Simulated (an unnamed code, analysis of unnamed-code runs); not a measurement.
# A hop of O in SnO2 (P4_2/mnm), charge 0, part 2 of 2

Wanted: path and barrier of a jump of O in SnO2 (P4_2/mnm) at charge 0. The case: V_O hop (2.9 Å), in a cell of 72 host atoms with 1 O taken out.

unnamed code; plane-wave PAW DFT, PBEsol; nudged elastic band between two relaxed defect structures; PAW set soft_1.

So far, barrier forward (eV): step 4 (nudged elastic band, charge 0, PBEsol) 1.80; step 6 (barrier from single points, PBEsol, denser k-mesh) 1.79; step 8 (barrier from single points, LDA, LDA PBEsol, analysis of unnamed-code runs) 1.73.

## Step 9: Single point at the start point, r2SCAN

Three single points with a meta-GGA, at its higher cutoff of 500 eV, show what it does to the barrier on the path found. The start is shown; top and end are run alike.

This step: plane-wave PAW DFT, r2SCAN; single point of a defect supercell on a structure of the PBEsol path; PAW set soft_1.

The input, q0.start.r2scan/input.yaml:

```yaml
crystal:
  lattice:
    - [9.53562392, 0.0, 0.0]
    - [0.0, 9.53562392, 0.0]
    - [0.0, 0.0, 9.63570775]
  atoms:
    - { symbol: Sn, position: [0.24964582, 0.25021909, 0.16657988] }
    - { symbol: Sn, position: [0.0002411, 0.00013628, -6.231e-05] }
[... 4 atom lines left out ...]
    - { symbol: Sn, position: [0.24854201, 0.24794095, 0.50002063] }
[... 1 atom line left out ...]
    - { symbol: O, position: [0.09602005, 0.40198321, 0.49994157] }
[... 2 atom lines left out ...]
    - { symbol: O, position: [0.34406148, 0.3482355, 0.33486525] }
[... 5 atom lines left out ...]
    - { symbol: O, position: [0.34385926, 0.34896015, 0.6651496] }
[... 3 atom lines left out ...]
    - { symbol: O, position: [0.40333758, 0.59801708, 0.16505758] }
[... 2 atom lines left out ...]
    - { symbol: Sn, position: [0.24979231, 0.75056598, 0.49997494] }
[... 2 atom lines left out ...]
    - { symbol: O, position: [0.15705487, 0.64952363, 0.33373597] }
[... 9 atom lines left out ...]
    - { symbol: O, position: [0.59579953, 0.40464437, 0.16928531] }
[... 5 atom lines left out ...]
    - { symbol: O, position: [0.59712363, 0.40324084, 0.49990492] }
[... 16 atom lines left out ...]
    - { symbol: Sn, position: [0.4978176, 0.50230801, 0.33488438] }
[... 2 atom lines left out ...]
    - { symbol: O, position: [0.65136643, 0.65653226, 0.33474899] }
[... 2 atom lines left out ...]
    - { symbol: Sn, position: [0.49784474, 0.50276426, 0.66485038] }
[... 3 atom lines left out ...]
    - { symbol: O, position: [0.84801369, 0.84765068, 0.66695586] }
basis:
  ecutwfc: 500
  xc_grid: 2
hamiltonian:
  xc: r2scan
  pseudopotentials: { kind: paw, paw: { folder: soft_1 } }
kpoints:
  mp_grid: { grid: [1, 1, 1], shift: [0.25, 0.25, 0.25] }
scf:
  occupations: { method: fixed }
  max_iter: 150
output:
  forces: true
  eigenvalues: true
checkpoint:
  write: "../q0.start.r2scan.run"
  compress: false
  write_wavefunctions: false
  write_every: 100000
```

Run with:

```
$ dft run input.yaml --threads 4 --pin off --max-ram 8478MiB --backend cpu --events-out ev --progress --plain --runs-dir out
```

Run time: 37 s. Hardware: 4 threads of Arm Neoverse V1, shared host; peak memory 2.4 GiB; 2.4 min of CPU time.

Read from the output:

```yaml
free_energy: -171660.2148 eV
```

## Step 10: Single point at the end point, r2SCAN

The same for the end of the band.

This step: plane-wave PAW DFT, r2SCAN; single point of a defect supercell on a structure of the PBEsol path; PAW set soft_1.

The input, q0.end.r2scan/input.yaml:

```yaml
crystal:
  lattice:
    - [9.53562392, 0.0, 0.0]
    - [0.0, 9.53562392, 0.0]
    - [0.0, 0.0, 9.63570775]
  atoms:
    - { symbol: Sn, position: [0.2520046, 0.25243762, 0.16855285] }
    - { symbol: Sn, position: [0.00070475, 0.00120581, -7.017e-05] }
[... 4 atom lines left out ...]
    - { symbol: Sn, position: [0.25201516, 0.25252219, 0.49798587] }
[... 1 atom line left out ...]
    - { symbol: O, position: [0.09862784, 0.40699467, 0.49817729] }
[... 2 atom lines left out ...]
    - { symbol: O, position: [0.39899841, 0.59313368, 0.49890684] }
[... 5 atom lines left out ...]
    - { symbol: O, position: [0.34702844, 0.34753355, 0.66824075] }
[... 3 atom lines left out ...]
    - { symbol: O, position: [0.39837304, 0.59241747, 0.1676678] }
[... 2 atom lines left out ...]
    - { symbol: Sn, position: [0.24872358, 0.75059156, 0.49990144] }
[... 2 atom lines left out ...]
    - { symbol: O, position: [0.15146241, 0.65455584, 0.33326366] }
[... 9 atom lines left out ...]
    - { symbol: O, position: [0.59191308, 0.39886312, 0.16765952] }
[... 5 atom lines left out ...]
    - { symbol: O, position: [0.59267998, 0.39943, 0.49889997] }
[... 16 atom lines left out ...]
    - { symbol: Sn, position: [0.50200465, 0.50247175, 0.33335008] }
[... 2 atom lines left out ...]
    - { symbol: O, position: [0.65305791, 0.65357207, 0.33314539] }
[... 2 atom lines left out ...]
    - { symbol: Sn, position: [0.49942825, 0.49989725, 0.66721348] }
[... 3 atom lines left out ...]
    - { symbol: O, position: [0.84714435, 0.84758007, 0.66765703] }
basis:
  ecutwfc: 500
  xc_grid: 2
hamiltonian:
  xc: r2scan
  pseudopotentials: { kind: paw, paw: { folder: soft_1 } }
kpoints:
  mp_grid: { grid: [1, 1, 1], shift: [0.25, 0.25, 0.25] }
scf:
  occupations: { method: fixed }
  max_iter: 150
output:
  forces: true
  eigenvalues: true
checkpoint:
  write: "../q0.end.r2scan.run"
  compress: false
  write_wavefunctions: false
  write_every: 100000
```

Run time: 37 s. Hardware: 4 threads; peak memory 2.4 GiB.

The run was cut off at the time limit after its SCF loop had closed; no result of it is taken.

## Step 11: Single point at the top of the path, PBEsol

A single point at the top of the band gives the levels near the gap and the populations there.

This step: plane-wave PAW DFT, PBEsol; single point of a defect supercell on a structure of the PBEsol path; PAW set soft_1.

The input, q0.top.probe/input.yaml:

```yaml
crystal:
  lattice:
    - [9.53562392, 0.0, 0.0]
    - [0.0, 9.53562392, 0.0]
    - [0.0, 0.0, 9.63570775]
  atoms:
    - { symbol: Sn, position: [0.24195261, 0.24469989, 0.15930436] }
    - { symbol: Sn, position: [0.00048593, -0.00576345, -0.00120888] }
[... 4 atom lines left out ...]
    - { symbol: Sn, position: [0.25422333, 0.26663826, 0.50358316] }
[... 1 atom line left out ...]
    - { symbol: O, position: [0.08379952, 0.39865016, 0.50184254] }
[... 2 atom lines left out ...]
    - { symbol: O, position: [0.34559754, 0.46236298, 0.43516814] }
[... 5 atom lines left out ...]
    - { symbol: O, position: [0.35242915, 0.34341635, 0.67832656] }
[... 3 atom lines left out ...]
    - { symbol: O, position: [0.40357174, 0.59252761, 0.16537198] }
[... 2 atom lines left out ...]
    - { symbol: Sn, position: [0.24071315, 0.75088732, 0.49787184] }
[... 2 atom lines left out ...]
    - { symbol: O, position: [0.14489752, 0.65899677, 0.33071633] }
[... 9 atom lines left out ...]
    - { symbol: O, position: [0.59287117, 0.39419109, 0.16311979] }
[... 5 atom lines left out ...]
    - { symbol: O, position: [0.60997824, 0.41024909, 0.49956816] }
[... 16 atom lines left out ...]
    - { symbol: Sn, position: [0.51665056, 0.49941959, 0.32628149] }
[... 2 atom lines left out ...]
    - { symbol: O, position: [0.64957097, 0.66148736, 0.33510127] }
[... 2 atom lines left out ...]
    - { symbol: Sn, position: [0.50588324, 0.49092529, 0.66799154] }
[... 3 atom lines left out ...]
    - { symbol: O, position: [0.84859608, 0.84866595, 0.66862405] }
basis:
  ecutwfc: 420
  xc_grid: 2
hamiltonian:
  xc: pbesol
  pseudopotentials: { kind: paw, paw: { folder: soft_1 }, xc_functional: pbe }
kpoints:
  mp_grid: { grid: [1, 1, 1], shift: [0.25, 0.25, 0.25] }
scf:
  occupations: { method: fixed }
  max_iter: 150
output:
  forces: true
  eigenvalues: true
  eigenstates: { localisation: true }
  populations: true
  write_density: true
  write_potential: true
  volumetric_format: npy
  elf: true
checkpoint:
  write: "../q0.top.probe.run"
  compress: false
  write_wavefunctions: false
  write_every: 100000
```

Run time: 40 s. Hardware: 4 threads; peak memory 1.9 GiB.

The run was cut off at the time limit after its SCF loop had closed; no result of it is taken.

## Step 12: Summary of results

| Quantity | Value |
| --- | --- |
| barrier forward | 1.80 eV |
| barrier backward | 1.85 eV |
| end less start | -0.04 eV |
| hop length | 2.87 Å |
| band iterations, as the log counts them | 7 |
| barrier from single points, PBEsol, denser k-mesh | 1.79 eV |
| barrier from single points, LDA | 1.73 eV |

**Reading.** The top of the band lies 1.80 eV above the start and 1.85 eV above the end. On the mesh of more k-points the top lies 1.79 eV above the start and 1.79 eV above the end, so the band's own sampling is not converged. At the top O12 stands 1.97 Å from its nearest Sn, 0.10 Å closer than at the start. Across functionals on this path (PBEsol 1.805 and LDA 1.735 eV) the forward values spread by 0.070 eV. The order of the top as a saddle was not checked for all atoms, so a bent path could be lower. Keep in mind: one k-point off the zone centre stands for the whole zone; spin–orbit coupling, which can matter with heavy atoms, is left out.

[Logs are printed without paths, hosts, clocks, repeated set-up lines and the standing remarks that a program may print on its own settings, such as how far it seeks lower states.]

[Hosts, paths, dates, database ids (printed as entryN), source tags and the programs' standing remarks are cut or masked in the printed files.]
